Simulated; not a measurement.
## NaTiS2 (P-3m1): Hubbard U and Hund's J by constrained RPA

Aim: U, U′ and J for the Ti t2g shell of NaTiS2 (P-3m1).

Calculated with an electronic-structure code; non-magnetic LDA, then constrained RPA, plane waves, PAW.

### Step 1. Starting point

Symmetry: P-3m1, No. 164, trigonal system. Conventional cell: a = 3.557 Å, b = 3.557 Å, c = 6.721 Å, α = 90.00°, β = 90.00°, γ = 120.00°. Nearest to Na lie 6 S at 2.83 Å. Nearest to Ti lie 6 S at 2.50 Å. Nearest to S lie 3 Ti at 2.50 Å and 3 Na at 2.83 Å. Farther neighbours and most contacts between anions are not listed.

The cell and positions are those that the Materials Project relaxed with its own functionals (PBE, PBE+U or r2SCAN), kept fixed. The program's search for lower electronic states was switched off, so nothing shows that the state found is the lowest. The default PAW set here is soft_2. Its files were made with PBE.

### Step 2. LDA bands and orbital weights

This step: DFT, LDA, plane waves, PAW.

Contents of input.yaml:

```yaml
crystal:
  lattice:
    - [-2.51544905, 2.51544907, 1.0e-08]
    - [2.51544905, -1.0e-08, -2.51544907]
    - [-3.88026561, -3.88026556, -3.88026556]
  atoms:
    - { symbol: Na, position: [0.0, 0.0, 0.5] }
    - { symbol: Ti, position: [0.0, 0.0, 0.0] }
    - { symbol: S, position: [0.66666667, 0.33333333, 0.78894246] }
    - { symbol: S, position: [0.33333333, 0.66666667, 0.21105754] }
kpoints:
  mp_grid: { grid: [12, 12, 4] }
  band_path:
    path:
      - [[0.0, 0.0, 0.0], [0.5, 0.0, 0.0], [0.33333333, 0.33333333, 0.0], [0.0, 0.0, 0.0], [0.0, 0.0, 0.5], [0.5, 0.0, 0.5], [0.33333333, 0.33333333, 0.5], [0.0, 0.0, 0.5]]
      - [[0.5, 0.0, 0.5], [0.5, 0.0, 0.0]]
      - [[0.33333333, 0.33333333, 0.5], [0.33333333, 0.33333333, 0.0]]
    npoints: 10
hamiltonian:
  xc: lda
scf:
  occupations: { method: gaussian, width: 0.08 }
  n_extra_bands: 19
  max_iter: 150
  lower_state_search: "off"
output:
  eigenvalues: true
  fatbands: true
  write_density: true
  write_potential: true
  elf: true
  volumetric_format: npy
```

On the command line:

```sh
$ dft run input.yaml --threads 4 --pin off --max-ram 9216MiB --backend cpu --events-out ev --progress --plain --runs-dir out
```

Numbers of over 12 decimals in the logs are rounded to 6 here.

The program printed:

```text
scf.n_extra_bands = 19 over 17 filled bands (N_el = 33.0): the run solves 36 bands
Engine: dft, x86_64-unknown-linux-gnu
Pseudopotentials: kind: paw
Pseudopotential: Na, paw, valence charge 9, recommended cutoff 420 eV (normal), Na.paw
Pseudopotential: Ti, paw, valence charge 12, recommended cutoff 420 eV (normal), Ti.paw
Pseudopotential: S, paw, valence charge 6, recommended cutoff 420 eV (normal), S.paw
Functional definition: SPW92
  exchange = slater_x
  correlation = pw_c
Crystal: 4 atoms, lattice volume = 73.657 Å³
Basis set: ecut = 420 eV, 1445 PW (Γ)
Bands: 36, of which v1, the nominal top of the filled ones, is band 17 counted from 1 (16 counted from 0)
Symmetry: 12 space group operations
Space group: P-3m1 (ITA 164), of the structure as read, at distance tolerance 4.2e-5 Å
k-points: 69 of 576
Non-local potential: Na, projectors of the file, l = 0: 3, l = 1: 2, l = 2: 1
Non-local potential: Ti, projectors of the file, l = 0: 3, l = 1: 2, l = 2: 3, l = 3: 1
Non-local potential: S, projectors of the file, l = 0: 2, l = 1: 2, l = 2: 2
PAW form: soft (Blöchl's): semilocal exchange-correlation on the pseudo side does not see the compensation charge
PAW frozen core: Na, regenerated for the run's functional, and the local potential with it (the file was generated under x = pbe(κ = 0.804, μ = 0.219515), c = pbe(β = 0.066725))
PAW frozen core: Ti, regenerated for the run's functional, and the local potential with it (the file was generated under x = pbe(κ = 0.804, μ = 0.219515), c = pbe(β = 0.066725))
PAW frozen core: S, regenerated for the run's functional, and the local potential with it (the file was generated under x = pbe(κ = 0.804, μ = 0.219515), c = pbe(β = 0.066725))
PAW one-centre angular grid: Na, 110 points (default); XC on 64 Gauss nodes
PAW one-centre angular grid: Ti, 590 points (default); XC on 64 Gauss nodes
PAW one-centre angular grid: S, 110 points (default); XC on 64 Gauss nodes
Initial density: superposition of atomic densities (neutral atoms: chi_scale 0, normalization atom), corrected by the library's trained network
Initial wavefunctions: pseudopotential atomic-orbital guess
Functional: x = slater, c = lda
SCF iter   1: F=—  HF=-5661.673643 eV  |F-HF|=—  |Δ(HF+E_count)|=         —  Δρ=7.13e-3  dr2=3.46e-2  ethr=1.77e-3  ⟨swp⟩=5.2  Hψ=11362  notcnv=0  defer=445
preconditioner: auto → LDOS  [metal: Δε(μ)=0.013 eV  Ē_g=13.817 eV  σ=0.080 eV  W_gap=0.09  n_scr=22 (ndim 8)  ℏωp=17.8 eV  f_vac=0.012  D(μ)=3.31/eV (n_scr^D=36)  β→1.0]
SCF iter   2: F=—  HF=-5661.665702 eV  |F-HF|=—  |Δ(HF+E_count)|=   7.94e-3  Δρ=3.94e-3  dr2=5.14e-3  ethr=1.05e-4  ⟨swp⟩=2.0  Hψ=4467  notcnv=0  defer=844
preconditioner: auto → Kerker (q_TF=auto, 2.387 Å⁻¹)  [metal: Δε(μ)=0.009 eV  Ē_g=13.845 eV  σ=0.080 eV  W_gap=0.07  n_scr=22 (ndim 8)  ℏωp=17.8 eV  f_vac=0.009  D(μ)=3.31/eV (n_scr^D=36)  β→0.5]
SCF iter   3: F=—  HF=-5661.662171 eV  |F-HF|=—  |Δ(HF+E_count)|=   3.53e-3  Δρ=1.14e-3  dr2=7.80e-4  ethr=1.56e-5  ⟨swp⟩=2.0  Hψ=2895  notcnv=0  defer=844
SCF iter   4: F=—  HF=-5661.662060 eV  |F-HF|=—  |Δ(HF+E_count)|=   1.11e-4  Δρ=4.84e-4  dr2=1.99e-4  ethr=2.36e-6  ⟨swp⟩=1.5  Hψ=1551  notcnv=0  defer=844
SCF iter   5: F=—  HF=-5661.662022 eV  |F-HF|=—  |Δ(HF+E_count)|=   3.75e-5  Δρ=9.63e-5  dr2=3.53e-5  ethr=6.04e-7  ⟨swp⟩=1.0  Hψ=1515  notcnv=0  defer=844
SCF iter   6: F=—  HF=-5661.662014 eV  |F-HF|=—  |Δ(HF+E_count)|=   8.15e-6  Δρ=4.14e-5  dr2=3.22e-6  ethr=1.07e-7  ⟨swp⟩=2.0  Hψ=1846  notcnv=0  defer=844
SCF iter   7: F=—  HF=-5661.662013 eV  |F-HF|=—  |Δ(HF+E_count)|=   9.98e-7  Δρ=1.11e-5  dr2=2.55e-7  ethr=9.76e-9  ⟨swp⟩=2.0  Hψ=1959  notcnv=0  defer=844
SCF iter   8: F=-5661.662013 eV  HF=-5661.662013 eV  |F-HF|=5.68e-9  |Δ(HF+E_count)|=   4.85e-8  Δρ=4.04e-6  dr2=1.71e-8  ethr=3.03e-10  ⟨swp⟩=8.1  Hψ=10970  notcnv=0
SCF 1 converged in 8 iterations: F = -5661.662013 eV  dr2 = 1.71e-8
  greatest PAW one-centre occupation: 0.999 electrons in one spin orbital (limit 2), on the Na atom at site 0 (counted from 0), in its partial waves of l = 0
NSCF: frozen V_eff on 93 k-points
SCF converged after 8 iterations
Free energy (F): -5661.662013 eV
Harris-Foulkes:  -5661.662013 eV  (|F-HF|=5.68e-9)
Internal energy: -5661.651472 eV  (E = F + TS)
E sigma→0 (E₀):  -5661.656743 eV
Entropy (-TS):   -0.010541 eV (-2.635 meV/atom)
Fermi energy:    8.076246 eV
--- Per-component energies (eV) ---
  E_band       = -397.702944
  E_kinetic    = 607.790291
  E_local      = -2571.858396  (includes V_loc(G=0)·N_el)
  E_nonlocal   = 186.376120
  E_hartree    = 975.104414
  E_xc         = -328.821755
  E_vxc        = -348.717180  (∫ρ·V_xc dr)
  E_paw        = -2380.438741  (= ΣΔE_a)
  E_vpaw       = -221.502529  (= ΣTr[D̂ρ^β])
  E_aug_tail   = 0.000095  (compensation charges beyond the density's cutoff)
  E_ewald      = -2150.576736
  E_core_change = 0.773235  (= ΣΔE_core)
  E_smearing   = -0.010541  (= −TS)
  E_closure    = 0.000000  (closes the sum)
  Σ components = -5661.662013   (vs F -5661.662013, Δ=0.00e0)
--- Band table (eV; the first three rows and the last of 69) ---
  k-point 0: bands = [... 13 lower, 5.9007, 6.8417, 6.8417, 8.0994, 8.0994, 8.1420, 10.5454, 10.5454, ... 15 higher]
  k-point 1: bands = [... 13 lower, 5.1747, 6.8082, 6.8082, 8.0994, 8.0994, 8.4736, 10.6047, 10.6047, ... 15 higher]
  k-point 2: bands = [... 13 lower, 4.6683, 6.7751, 6.7751, 8.0994, 8.0994, 8.6665, 10.6645, 10.6645, ... 15 higher]
  k-point 68: bands = [... 13 lower, 4.2341, 4.6873, 4.6873, 8.6183, 8.8681, 8.8681, 10.4075, 10.4075, ... 15 higher]
```

Run time: 3 s. Hardware: 4 threads of AMD EPYC 7R43, shared host; peak memory 0.52 GiB.

The electronic bands at the labelled points (eV, zero at the Fermi level):

```csv
point,band 13,band 14,band 15,band 16,band 17,band 18,band 19,band 20
Γ,-3.43,-2.18,-1.23,-1.23,0.02,0.02,0.07,2.47
halfway,-3.85,-3.32,-2.21,-2.20,-0.21,0.75,0.76,2.00
M,-3.84,-3.54,-3.38,-2.57,-0.49,0.92,1.22,2.51
halfway,-3.91,-3.73,-3.43,-3.34,0.12,0.91,1.09,2.02
K,-4.82,-3.60,-3.60,-3.58,0.52,0.96,0.96,1.94
halfway,-4.17,-3.41,-2.83,-2.27,0.09,0.60,1.00,1.75
Γ,-3.43,-2.18,-1.23,-1.23,0.02,0.02,0.07,2.47
halfway,-3.42,-2.90,-1.27,-1.27,0.02,0.02,0.40,2.53
A,-3.41,-3.41,-1.30,-1.30,0.02,0.02,0.59,2.59
halfway,-3.71,-3.32,-2.62,-2.21,-0.24,0.78,1.01,1.66
L,-3.77,-3.40,-3.01,-2.52,-0.62,0.92,1.20,2.52
halfway,-3.90,-3.65,-3.29,-3.14,-0.05,0.92,1.04,2.08
H,-4.84,-3.84,-3.39,-3.39,0.54,0.79,0.79,2.33
halfway,-3.89,-3.35,-2.88,-2.54,0.25,0.32,1.18,1.91
A,-3.41,-3.41,-1.30,-1.30,0.02,0.02,0.59,2.59
jump to L,-3.77,-3.40,-3.01,-2.52,-0.62,0.92,1.20,2.52
halfway,-3.83,-3.39,-3.25,-2.55,-0.54,0.92,1.21,2.58
M,-3.84,-3.54,-3.38,-2.57,-0.49,0.92,1.22,2.51
jump to H,-4.84,-3.84,-3.39,-3.39,0.54,0.79,0.79,2.33
halfway,-4.89,-3.70,-3.49,-3.49,0.53,0.87,0.87,2.13
K,-4.82,-3.60,-3.60,-3.58,0.52,0.96,0.96,1.94
```

Of the projections kept (Ti 3d, S 3p), the largest for each band there; the rest of the weight can lie on other orbitals:

```csv
point,band 13,band 14,band 15,band 16,band 17,band 18,band 19,band 20
Γ,S 3p 0.57,S 3p 0.98,S 3p 0.99,S 3p 0.99,Ti 3d 0.97,Ti 3d 0.97,Ti 3d 0.78,Ti 3d 0.54
M,S 3p 0.67,S 3p 0.97,S 3p 0.63,S 3p 0.98,Ti 3d 0.82,Ti 3d 1.00,Ti 3d 0.91,Ti 3d 0.50
K,S 3p 0.80,S 3p 0.80,S 3p 0.80,S 3p 0.96,Ti 3d 0.91,Ti 3d 0.84,Ti 3d 0.84,Ti 3d 0.63
Γ,S 3p 0.57,S 3p 0.98,S 3p 0.99,S 3p 0.99,Ti 3d 0.97,Ti 3d 0.97,Ti 3d 0.78,Ti 3d 0.54
A,S 3p 0.56,S 3p 0.56,S 3p 0.99,S 3p 0.99,Ti 3d 0.97,Ti 3d 0.97,Ti 3d 0.79,Ti 3d 0.55
L,S 3p 0.71,S 3p 0.64,S 3p 0.97,S 3p 0.98,Ti 3d 0.83,Ti 3d 1.00,Ti 3d 0.91,Ti 3d 0.61
```

ELF in the ac plane at fractional y = 0.000, with atoms of Na and Ti within 0.2 Å of it. It is the smooth field of the valence electrons, not physical close to the nuclei.

Ten even steps from '0' (0.02) to '9' (0.77), each cell a mean:
```
25741133211575
77621356531367
44224788863124
11137999986311
11258999997421
11258999997421
01247899986310
00014788874100
21001467641001
76300133210146
57730001000476
25740000000574
46730000000476
77510022100257
32001356530013
00014688763000
00136899985310
11257999997421
11258999997421
01147999996311
32125799874123
77522467642257
46731234311576
03751122111672
```
Columns run along a (3.6 Å), rows up along c (6.7 Å). Atoms in or near the plane, at fractional coordinates: Na at (0.00, 0.50), Ti at (0.00, 0.00).

Electrostatic potential energy in the ac plane at fractional y = 0.000, with atoms of Na and Ti within 0.2 Å of it. With pseudopotentials it is smooth inside the atoms' cores, unlike the true potential.

Ten even steps from '_' (-42 eV) to '@' (10 eV), each cell a mean:
```
..::::++%%@@@@@@@@@@##==::..
::--==**%%@@@@@@@@@@%%**==::
++++##%%@@@@@@@@@@@@@@%%**++
%%%%%%@@@@@@@@@@@@@@@@@@%%%%
@@@@@@@@@@@@@@%%@@@@@@@@@@@@
@@@@@@@@@@@@@@@@@@@@@@@@@@@@
@@@@@@@@@@@@@@@@@@@@@@@@@@@@
@@@@@@@@@@@@@@@@@@@@@@@@@@@@
%%%%@@@@@@@@@@@@@@@@@@@@@@%%
==++##@@@@@@@@@@@@@@@@%%##++
____==%%@@@@@@@@@@@@@@##--__
____--##@@@@@@@@@@@@%%**::__
____==%%@@@@@@@@@@@@@@##--__
::==##%%@@@@@@@@@@@@@@%%**--
##%%%%@@@@@@@@@@@@@@@@@@%%%%
@@@@@@@@@@@@@@@@@@@@@@@@@@@@
@@@@@@@@@@@@@@@@@@@@@@@@@@@@
@@@@@@@@@@@@@@@@@@@@@@@@@@@@
@@@@@@@@@@@@@@%%@@@@@@@@@@@@
%%%%@@@@@@@@@@@@@@@@@@@@@@%%
****##%%@@@@@@@@@@@@@@%%##**
----++##%%@@@@@@@@@@%%**==--
..::--++%%@@@@@@@@@@##==::::
....::==##@@@@@@@@@@##==::..
```
Columns run along a (3.6 Å; values clipped at the 3rd and 97th percentile), rows up along c (6.7 Å). Atoms in or near the plane, at fractional coordinates: Na at (0.00, 0.50), Ti at (0.00, 0.00).

### Step 3. Constrained RPA: Ti t2g, bands v1 to c2, 6×6×4 mesh, medium accuracy

Constrained RPA screens the interaction with every transition except those inside the target bands, which a later many-body model would treat itself.

This step: constrained RPA on LDA, plane waves, PAW.

input.yaml, the sections that differ from step 2:

```yaml
kpoints:
  mp_grid: { grid: [12, 12, 4] }
output:
  crpa:
    kmesh: [6, 6, 4]
    target_bands: [v1, c2]
    projections: [{ species: Ti, l: d, shell: 3, orbitals: [dxz, dyz, dxy] }]
  local_orbitals:
    kmesh: [6, 6, 4]
    orbitals: [{ species: Ti, l: d, shell: 3, orbitals: [dxz, dyz, dxy] }]
    window: { bands: [v1, c2] }
    seedname: lo
# crystal, hamiltonian, scf: as in step 2
```

The program printed:

```text
[...]
Crystal: 4 atoms, lattice volume = 73.657 Å³
Basis set: ecut = 420 eV, 1445 PW (Γ)
Bands: 36, of which v1, the nominal top of the filled ones, is band 17 counted from 1 (16 counted from 0)
Symmetry: 12 space group operations
[...]
k-points: 69 of 576
[...]
SCF iter   1: F=—  HF=-5661.673643 eV  |F-HF|=—  |Δ(HF+E_count)|=         —  Δρ=7.13e-3  dr2=3.46e-2  ethr=1.77e-3  ⟨swp⟩=5.2  Hψ=11362  notcnv=0  defer=445
[...]
SCF iter   8: F=-5661.662013 eV  HF=-5661.662013 eV  |F-HF|=5.68e-9  |Δ(HF+E_count)|=   4.85e-8  Δρ=4.04e-6  dr2=1.71e-8  ethr=3.03e-10  ⟨swp⟩=8.1  Hψ=10968  notcnv=0
SCF 1 converged in 8 iterations: F = -5661.662013 eV  dr2 = 1.71e-8
[...]
NSCF: frozen V_eff on 27 k-points
[...]
cRPA screening: q 1/144
cRPA screening: q 2/144
cRPA screening: q 4/144 (q-point 3)
cRPA screening: q 5/144
cRPA screening: q 11/144 (q-point 6)
cRPA screening: q 17/144 (q-point 7)
cRPA screening: q 23/144 (q-point 8)
cRPA screening: q 29/144 (q-point 9)
cRPA screening: q 35/144 (q-point 10)
cRPA screening: q 41/144 (q-point 11)
cRPA screening: q 47/144 (q-point 12)
cRPA screening: q 53/144 (q-point 13)
cRPA screening: q 56/144 (q-point 14)
cRPA screening: q 62/144 (q-point 15)
cRPA screening: q 65/144 (q-point 29)
cRPA screening: q 71/144 (q-point 30)
cRPA screening: q 83/144 (q-point 31)
cRPA screening: q 89/144 (q-point 33)
cRPA screening: q 101/144 (q-point 34)
cRPA screening: q 113/144 (q-point 35)
cRPA screening: q 125/144 (q-point 36)
cRPA screening: q 137/144 (q-point 57)
cRPA screening: q 139/144 (q-point 58)
cRPA screening: q 143/144 (q-point 59)
SCF converged after 8 iterations
Free energy (F): -5661.662013 eV
[...]
Internal energy: -5661.651472 eV  (E = F + TS)
E sigma→0 (E₀):  -5661.656743 eV
Entropy (-TS):   -0.010541 eV (-2.635 meV/atom)
Fermi energy:    8.076246 eV
[...]
--- Band table (eV; the first three rows and the last of 69) ---
  k-point 0: bands = [... 13 lower, 5.9007, 6.8417, 6.8417, 8.0994, 8.0994, 8.1420, 10.5454, 10.5454, ... 15 higher]
  k-point 1: bands = [... 13 lower, 5.1747, 6.8082, 6.8082, 8.0994, 8.0994, 8.4736, 10.6047, 10.6047, ... 15 higher]
  k-point 2: bands = [... 13 lower, 4.6683, 6.7751, 6.7751, 8.0994, 8.0994, 8.6665, 10.6645, 10.6645, ... 15 higher]
  k-point 68: bands = [... 13 lower, 4.2341, 4.6873, 4.6873, 8.6183, 8.8681, 8.8681, 10.4075, 10.4075, ... 15 higher]
--- cRPA (band scheme, projected local orbitals): target bands 17..19 (1-based), 3 Wannier function(s), 6×6×4 mesh, 38 bands' worth read of 43 solved, ecut_chi 136.0 eV, v(q+G=0) probe_charge, pair densities all_electron ---
  bands read: the sum over 38 bands ends inside a degenerate multiplet in 3 slots, whose members it reads at an even weight; the widest, k=0: bands 38 to 39 (counted from 1) at 1/2 each
  χ-basis size per q: N_G = 246..276
  window electrons = 1.0000, filled by tetrahedron_uncorrected; constrained ε̄⁻¹(q = 0, 0) head = 0.137607; min gauge Gram eig = 0.6816
  Kanamori averages over each shell's own Wannier functions (sites counted from 0, functions from 1):
    Site 1, 3D, 3 of 5 d orbitals (Wannier functions 1, 2, 3; wannier90's mr 2, 3, 5):
      screened: U = 2.3997 eV, U' = 1.7239 eV, J = 0.3272 eV
      screened, to within: U = 4.3e-3 eV, U' = 4.3e-3 eV, J = 5.6e-4 eV
      bare: V = 13.1083 eV, V' = 12.1781 eV, J = 0.4448 eV
  Hermiticity witness max|P − P†| over intra, direct and exchange elements: 7.11e-15 eV (screened), 1.26e-24 eV (bare)
  Reality witness max|Im| over intra, direct and exchange elements: 2.65e-20 eV (screened), 1.84e-19 eV (bare)
```

Wall time 2.5 min (4 threads); peak memory 0.71 GiB.

Numbers from this step:

```
U                                                 : 2.400 eV
U prime (inter-orbital)                           : 1.724 eV
J                                                 : 0.3272 eV
bare V                                            : 13.11 eV
bare J                                            : 0.4448 eV
stated bound on U                                 : 0.004204 eV
U over bare V                                     : 0.1831
electrons in the window                           : 1.0000
head of the constrained inverse dielectric matrix : 0.1376
least eigenvalue of the projection's overlap      : 0.6816
target functions                                  : 3
bands in the sums                                 : 38
r.m.s. miss of the model bands                    : 0.01755 eV
width of the target bands                         : 1.835 eV
weight of the projected orbitals in the window    : 0.8718
```

On the Ti t2g shell, screening brings the on-site interaction from 13.1 eV down to U = 2.40 eV.

Kanamori averages over each shell's functions. Crpa shells, by row:

```csv
site,element,shell,orbitals,U (eV),U' (eV),J (eV),bare V (eV),bare V' (eV),bare J (eV),bound on U (eV)
2,Ti,3D,3,2.4,1.724,0.3272,13.11,12.18,0.4448,0.004204
```

Density-density elements U_iijj, eV. U matrix, by row:

```csv
orbital,Ti2 dxz,Ti2 dyz,Ti2 dxy
Ti2 dxz,2.4,1.724,1.724
Ti2 dyz,1.724,2.4,1.724
Ti2 dxy,1.724,1.724,2.4
```

Exchange elements U_ijji, eV. J matrix, by row:

```csv
orbital,Ti2 dxz,Ti2 dyz,Ti2 dxy
Ti2 dxz,-,0.327,0.327
Ti2 dyz,0.327,-,0.327
Ti2 dxy,0.327,0.327,-
```

Projected local orbitals of the target window. The electronic bands at the labelled points (eV, zero at the Fermi level; # counts the bands kept):

```csv
point,#1,#2,#3
Γ,0.02,0.02,0.07
halfway,-0.20,0.78,0.79
M,-0.49,0.92,1.22
halfway,0.14,0.89,1.09
K,0.52,0.96,0.96
halfway,0.09,0.60,1.00
Γ,0.02,0.02,0.07
halfway,0.02,0.02,0.40
A,0.02,0.02,0.59
halfway,-0.24,0.78,1.07
L,-0.62,0.92,1.20
halfway,-0.04,0.90,1.04
H,0.54,0.79,0.79
halfway,0.25,0.32,1.18
A,0.02,0.02,0.59
jump to L,-0.62,0.92,1.20
halfway,-0.54,0.92,1.21
M,-0.49,0.92,1.22
jump to H,0.54,0.79,0.79
halfway,0.53,0.87,0.87
K,0.52,0.96,0.96
```

The same for Kohn-Sham, solved directly:

```csv
point,#1,#2,#3
Γ,0.02,0.02,0.07
M,-0.49,0.92,1.22
K,0.52,0.96,0.96
Γ,0.02,0.02,0.07
A,0.02,0.02,0.59
L,-0.62,0.92,1.20
H,0.54,0.79,0.79
A,0.02,0.02,0.59
L,-0.62,0.92,1.20
M,-0.49,0.92,1.22
H,0.54,0.79,0.79
K,0.52,0.96,0.96
```

The first set of electronic bands as a text plot (rows in eV):

```
    1.2 |      ****                       ***       **    ***
    1.1 |          *    **             * *        **
    1.0 |     *     *  *  *           * *    *   *    *
    1.0 |        *  ***                   ***             ***   *
    0.9 |     *** **   *   *         *  **   **                *
    0.8 |    *          *              *       **      *     **
    0.7 |                *          *
    0.6 |   *               *         *                 *
    0.6 |   *             *       **            **       *   **
    0.5 |  *         **          *   *         *  *            **
    0.4 |  *        *  *   * *                   *
    0.3 |                                         ***
    0.3 | *             *   *       *         *    ****
    0.2 | *              *      *                      *
    0.1 |*         *      *****                         *
    0.0 |**                  *********                  **
    0.0 |  *                                 *
   -0.1 |   *                         *
   -0.2 |    *    *
   -0.3 |                              *
   -0.3 |     *                             *
   -0.4 |      * *
   -0.5 |       *                       *                   *
   -0.6 |                                ***              **
         Γ       M   K         Γ   A       L    H       A|L M|H K
```

Onsite levels, by row:

```csv
orbital,level less Fermi level (eV)
Ti2 dxz,0.5567
Ti2 dyz,0.5567
Ti2 dxy,0.5567
```

Largest distinct elements between sites. Hoppings, by row:

```csv
from,to,cell,distance (Å),t (eV)
Ti2 dxz,Ti2 dxz,0 1 0,3.557,-0.3002
Ti2 dxy,Ti2 dxy,0 -1 0,3.557,0.0846
Ti2 dyz,Ti2 dyz,2 2 0,7.115,-0.0658
Ti2 dxy,Ti2 dyz,0 -1 0,3.557,0.058
Ti2 dxy,Ti2 dxy,-1 -1 1,7.604,-0.0279
Ti2 dxy,Ti2 dxz,0 0 1,6.721,-0.0232
Ti2 dxy,Ti2 dxz,1 -1 0,6.162,-0.0192
Ti2 dxz,Ti2 dyz,0 -1 -1,7.604,-0.0157
Ti2 dyz,Ti2 dyz,-3 -3 0,10.67,-0.0154
Ti2 dyz,Ti2 dxy,0 2 0,7.115,-0.0092
Ti2 dyz,Ti2 dxz,1 -2 0,9.412,0.0089
Ti2 dyz,Ti2 dxz,0 2 0,7.115,0.0077
```

(Part 1 of 2 ends here.)

[Paths, hosts, dates, memory and timing lines, banners, echoed tables and standing remarks are left out of the program output.]

[Logs are printed without paths, hosts, clocks, repeated set-up lines and the standing remarks that a program may print on its own settings, such as how far it seeks lower states.]

[Runs of the session that timed out or met a known fault of the program may be left out.]

[Hosts, paths, dates, database ids (printed as entryN), source tags and the programs' standing remarks are cut or masked in the printed files.]
